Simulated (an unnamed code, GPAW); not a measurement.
# Second-order optical response of Cu3SeI (model structure)

How strongly does Cu3SeI (model structure) double the frequency of light? The cell was made here by substitution or stacking, whether or not such a phase is known. It was built so: All Ag replaced by Cu and S replaced by Se in the R3 structure of Ag3SI. The cell is first relaxed with the unnamed code.

Program: GPAW 26.7.0. Level of theory: DFT, PBE, plane-wave PAW (GPAW data sets), scalar-relativistic, independent-particle second-harmonic generation. Results are calculated unless marked as measured.

Report form: the programs' logs are mostly left out.

### 1. Starting point

It takes space group R3 (No. 146, trigonal). The conventional cell has a = 6.664 Å, b = 6.664 Å, c = 8.162 Å, α = 90.00°, β = 90.00°, γ = 120.00°. I has 6 Cu at 2.93 to 3.06 Å nearest. Nearest to Se lie 6 Cu at 2.44 to 2.46 Å. Nearest to Cu lie 2 Se at 2.44 to 2.46 Å and 4 Cu at 2.92 to 3.01 Å and 2 I at 2.93 to 3.06 Å. All Ag replaced by Cu and S replaced by Se in the R3 structure of Ag3SI. Farther neighbours and most contacts between anions are not listed.

### 2. Relaxation

The structure was built or cut out here, so it is relaxed before any spectrum is computed.

This step: DFT, PBE, plane-wave PAW, default files, scalar-relativistic, relaxation (unnamed code).

Contents of input.yaml:

```yaml
crystal:
  lattice:
    - [3.3322015189, 1.9238474423, 2.7207311512]
    - [-3.3322015189, 1.9238474423, 2.7207311512]
    - [0.0, -3.8476948896, 2.7207311476]
  atoms:
    - { symbol: I, position: [0.5, 0.5, 0.5] }
    - { symbol: Se, position: [0.0319, 0.0319, 0.0319] }
    - { symbol: Cu, position: [0.8895, 0.0175, 0.53] }
    - { symbol: Cu, position: [0.0175, 0.53, 0.8895] }
    - { symbol: Cu, position: [0.53, 0.8895, 0.0175] }
kpoints:
  mp_grid: { grid: [5, 5, 5] }
scf:
  occupations: { method: fermi_dirac, width: 0.05 }
hamiltonian:
  xc: pbe
output:
  forces: true
  stress: true
relax:
  f_tol: 0.02
  max_steps: 50
  cell: {}
```

Command:

```console
> dft run input.yaml --threads 1 --pin off --max-ram 4096MiB --backend cpu --events-out ev --progress --plain --runs-dir out
```

It took 61 s on 1 thread of Intel Xeon 6975P-C (Granite Rapids), shared host; peak memory 0.45 GiB.

Step by step:

| step | energy less that of the first step (eV) | largest force component (eV/Å) | pressure (GPa) | volume (Å³) |
| --- | --- | --- | --- | --- |
| 1 | 0.0000 | 0.3830 | -2.22 | 104.65 |
| 2 | -0.1883 | 0.3452 | -0.55 | 99.74 |
| 3 | -0.2870 | 0.1265 | 1.47 | 94.75 |
| 4 | -0.3007 | 0.0520 | -0.67 | 98.13 |
| 5 | -0.3026 | 0.0786 | -0.19 | 97.77 |
| 6 | -0.3051 | 0.0445 | -0.05 | 97.11 |
| 7 | -0.3055 | 0.0183 | 0.02 | 97.07 |
| 8 | -0.3055 | 0.0124 | -0.02 | 97.09 |
| 9* | -0.3021 | 0.0121 | 0.00 | 97.09 |

Relaxation steps marked * repeat the geometry before them on a plane-wave basis chosen anew for their cell, so energy and pressure can jump there.

The run keeps the 3 symmetry operations that it works with, so distortions that break them were not tested.

| conventional cell, symmetrised | before | after | change |
| --- | --- | --- | --- |
| a (Å) | 6.664 | 6.446 | -3.3 % |
| b (Å) | 6.664 | 6.446 | -3.3 % |
| c (Å) | 8.162 | 8.095 | -0.8 % |
| volume (Å³/atom) | 20.93 | 19.42 | -7.2 % |

The atoms that moved most (Å, as changes of fractional coordinates times the final cell):

| atom | dx | dy | dz | length |
| --- | --- | --- | --- | --- |
| Cu3 | -0.148 | -0.179 | -0.067 | 0.242 |
| Cu5 | 0.229 | -0.039 | -0.067 | 0.242 |
| Cu4 | -0.081 | 0.218 | -0.067 | 0.242 |
| Se2 | 0.000 | 0.000 | 0.187 | 0.187 |
| I1 | 0.000 | 0.000 | 0.014 | 0.014 |

Final coordinates:

```
I Se Cu
1.0
     3.22284    1.86071    2.69837
    -3.22284    1.86071    2.69837
     0.00000   -3.72142    2.69837
I Se Cu
1 1 3
Cartesian
  0.0000 0.0000 4.0617
  0.0000 0.0000 0.4455
  2.6620 -0.4638 3.8104
  -1.7326 -2.0734 3.8104
  -0.9293 2.5372 3.8104
```

The relaxation ends with a largest force component of 0.012 eV/Å and a pressure of 0.00 GPa.

### 3. Ground state

First the ground state: is it a metal or has it a gap?

This step: DFT, PBE, plane-wave PAW (GPAW data sets), scalar-relativistic, ground state (GPAW 26.7.0).

Contents of gs.py:

```python
from ase import Atoms
from ase.dft.bandgap import bandgap
from gpaw import GPAW, PW, FermiDirac

atoms = Atoms(['I', 'Se', 'Cu', 'Cu', 'Cu'],
              cell=[[3.222843269498, 1.860709427529, 2.698367413920],
                    [-3.222843269498, 1.860709427529, 2.698367413920],
                    [0.000000000000, -3.721418860074, 2.698367410461]],
              scaled_positions=[[0.501749332200, 0.501749332200, 0.501749332200],
                                [0.055036963300, 0.055036963300, 0.055036963300],
                                [0.842146438300, 0.016182691700, 0.553784574600],
                                [0.016182691700, 0.553784574600, 0.842146438300],
                                [0.553784574600, 0.842146438300, 0.016182691700]],
              pbc=[True, True, True])
atoms.calc = GPAW(mode=PW(450), xc='PBE', kpts={'size': (5, 5, 5), 'gamma': True},
                  occupations=FermiDirac(0.05), maxiter=150, txt='gs.txt')
print('energy (eV)', atoms.get_potential_energy())
print('Fermi level (eV)', atoms.calc.get_fermi_level())
print('valence electrons', atoms.calc.get_number_of_electrons())
print('gap (eV)', bandgap(atoms.calc, output=None)[0])
print('direct gap (eV)', bandgap(atoms.calc, direct=True, output=None)[0])
atoms.calc.write('gs.gpw')
```

Command:

```console
> OMP_NUM_THREADS=1 python gs.py
```

This step gave:

* energy: -15.94 eV
* Fermi energy: 6.583 eV
* gap on the k-mesh: 0.6418 eV
* direct gap on the mesh: 0.8354 eV
* electrons: 46

There is a gap, 0.64 eV on this mesh (points off the mesh can give less).

### 4. Momentum matrix elements

First the matrix elements, on the mesh without point-group folding.

This step: DFT, PBE, plane-wave PAW (GPAW data sets), scalar-relativistic, bands at fixed density, momentum matrix elements (GPAW 26.7.0).

Contents of nlo.py:

```python
from ase.dft.bandgap import bandgap
from gpaw import GPAW, FermiDirac
from gpaw.nlopt.matrixel import make_nlodata

calc = GPAW('gs.gpw').fixed_density(kpts={'size': (6, 6, 6), 'gamma': False}, nbands=48, convergence={'bands': 42},
                                    occupations=FermiDirac(0.001), symmetry={'point_group': False, 'time_reversal': True}, txt='nlo.txt')
print('gap (eV)', bandgap(calc, output=None)[0])
print('direct gap (eV)', bandgap(calc, direct=True, output=None)[0])
print('top band over the Fermi level (eV)', min(calc.get_eigenvalues(kpt=k)[41] for k in range(len(calc.get_ibz_k_points()))) - calc.get_fermi_level())
calc.write('nlo.gpw', mode='all')
make_nlodata('nlo.gpw', ni=0, nf=42).write('mml.npz')
```

Command:

```console
> OMP_NUM_THREADS=1 python nlo.py
```

Numbers from this step:

- direct gap on the mesh: 1.093 eV

### 5. Second-harmonic generation

χ(2) couples two photons to one and vanishes in a crystal with a centre of inversion.

This step: DFT, PBE, plane-wave PAW (GPAW data sets), scalar-relativistic, independent-particle second-harmonic generation (GPAW 26.7.0).

Contents of shg.py:

```python
import numpy as np
from gpaw.mpi import world
from gpaw.nlopt.basic import NLOData
from gpaw.nlopt.shg import get_shg

nlodata = NLOData.load('mml.npz', comm=world)
w = np.linspace(0.05, 6, 121)
for pol in ['xxx', 'xxy', 'xxz', 'xyz']:
    x = get_shg(nlodata, freqs=w, eta=0.05, pol=pol, eshift=0, gauge='lg', out_name=f'shg_{pol}.npy')
    np.savetxt(f'shg_{pol}.txt', np.c_[w, x[1].real * 1e12, x[1].imag * 1e12], fmt='%.5g', header='eV, Re and Im chi(2) in pm/V')
```

Command:

```console
> OMP_NUM_THREADS=1 python shg.py
```

This step gave:

- largest chi(2) component at low energy: 313.7 pm/V
- largest chi(2) at a resonance: 2428 pm/V

Sum at mesh points, not converged in k. Table of |χ(2)(−2ω;ω,ω)| by pump photon energy:

| pump photon energy (eV) | xxx (pm/V) | xxy (pm/V) | xxz (pm/V) | xyz (pm/V) |
| --- | --- | --- | --- | --- |
| 0.5 | 604 | 82.6 | 1711 | 97.3 |
| 1.0 | 473 | 618 | 289 | 285 |
| 1.5 | 98.5 | 195 | 259 | 180 |
| 2.0 | 310 | 71.7 | 131 | 521 |
| 2.5 | 160 | 139 | 415 | 298 |
| 3.0 | 123 | 172 | 143 | 59.8 |
| 3.5 | 84.7 | 70.3 | 41.1 | 13.8 |
| 4.0 | 123 | 63.9 | 54.4 | 109 |
| 4.5 | 32.7 | 59.6 | 49.9 | 40.0 |
| 5.0 | 43.3 | 4.39 | 10.7 | 33.9 |
| 5.5 | 31.9 | 21.2 | 42.3 | 25.3 |
| 6.0 | 15.1 | 16.4 | 18.6 | 23.2 |

### 6. Broadening in the shift current, 0.2 eV

This step: DFT, PBE, plane-wave PAW (GPAW data sets), scalar-relativistic, independent-particle shift current (GPAW 26.7.0).

Contents of shift.py:

```python
import numpy as np
from gpaw.mpi import world
from gpaw.nlopt.basic import NLOData
from gpaw.nlopt.shift import get_shift

nlodata = NLOData.load('mml.npz', comm=world)
w = np.linspace(0.0, 8, 121)
for pol in ['xxx', 'xxy']:
    x = get_shift(nlodata, freqs=w, eta=0.2, pol=pol, eshift=0, Etol=0.01, out_name=f'shift_{pol}.npy')
    np.savetxt(f'shift_{pol}.txt', np.c_[w, x[1].real * 1e6], fmt='%.5g', header='eV, sigma in uA/V^2')
```

Command:

```console
> OMP_NUM_THREADS=1 python shift.py
```

Numbers from this step:

| Item | Value |
| --- | --- |
| largest shift conductivity in size | 40.72 uA/V² |

Sum at mesh points, not converged in k. Table of shift-current conductivity by photon energy; values in uA/V²:

| photon energy (eV) | xxx | xxy |
| --- | --- | --- |
| 0.00 | 0 | 0 |
| 0.25 | -0.624 | -0.622 |
| 0.50 | -1.51 | -1.63 |
| 0.75 | -3.35 | -4.21 |
| 1.00 | -8.93 | -13.2 |
| 1.25 | -15.6 | -16.1 |
| 1.50 | -16.7 | -11.2 |
| 1.75 | -18.0 | -4.48 |
| 2.00 | -34.7 | 0.641 |
| 2.25 | -37.4 | -0.382 |
| 2.50 | -21.1 | -6.69 |
| 2.75 | -15.9 | -10.6 |
| 3.00 | -7.43 | -8.96 |
| 3.25 | -5.87 | -7.56 |
| 3.50 | -2.11 | -4.85 |
| 3.75 | 2.51 | -6.73 |
| 4.00 | -0.372 | -8.36 |
| 4.25 | 2.30 | -8.06 |
| 4.50 | 6.27 | -6.01 |
| 4.75 | 8.44 | -3.72 |
| 5.00 | 6.45 | -4.17 |
| 5.25 | 7.32 | -8.34 |
| 5.50 | 6.14 | -7.98 |
| 5.75 | 4.03 | -6.60 |
| 6.00 | 3.47 | -3.84 |
| 6.25 | 4.97 | -4.41 |
| 6.50 | 3.94 | -5.01 |
| 6.75 | 5.79 | -3.81 |
| 7.00 | 7.02 | -4.26 |
| 7.25 | 5.77 | -5.88 |
| 7.50 | 6.98 | -4.66 |
| 7.75 | 7.69 | -2.54 |
| 8.00 | 8.09 | -2.83 |

### 7. Summary of results

```json
{
 "largest chi(2) component at low energy (second-harmonic generation, xxz)": "314 pm/V",
 "largest shift conductivity in size (broadening in the shift current, 0.2 eV)": "40.7 uA/V²"
}
```

The largest component at low energy is 314 pm/V; the highest resonance of the components run reaches 2428 pm/V on the program's fine grid, a height that hangs on mesh and broadening. Heights and fine structure depend on the k-mesh and the broadening typed. These are independent-particle sums without local fields or excitons, and a gap that is too small makes χ(2) too large. Spin-orbit coupling is left out although heavy atoms are present. Second-order sums converge slowly in k, and this mesh is coarse, so single components can be off by a large factor. Besides steps told in other documents, this task had 1 run with a known fault of program or setting; those not told in a step above aren't shown.

[Machine, clock and banner lines and Python warnings are left out of the logs.]

[Logs are printed without paths, hosts, clocks, repeated set-up lines and the standing remarks that a program may print on its own settings, such as how far it seeks lower states.]

[Hosts, paths, dates, database ids (printed as entryN), source tags and the programs' standing remarks are cut or masked in the printed files.]
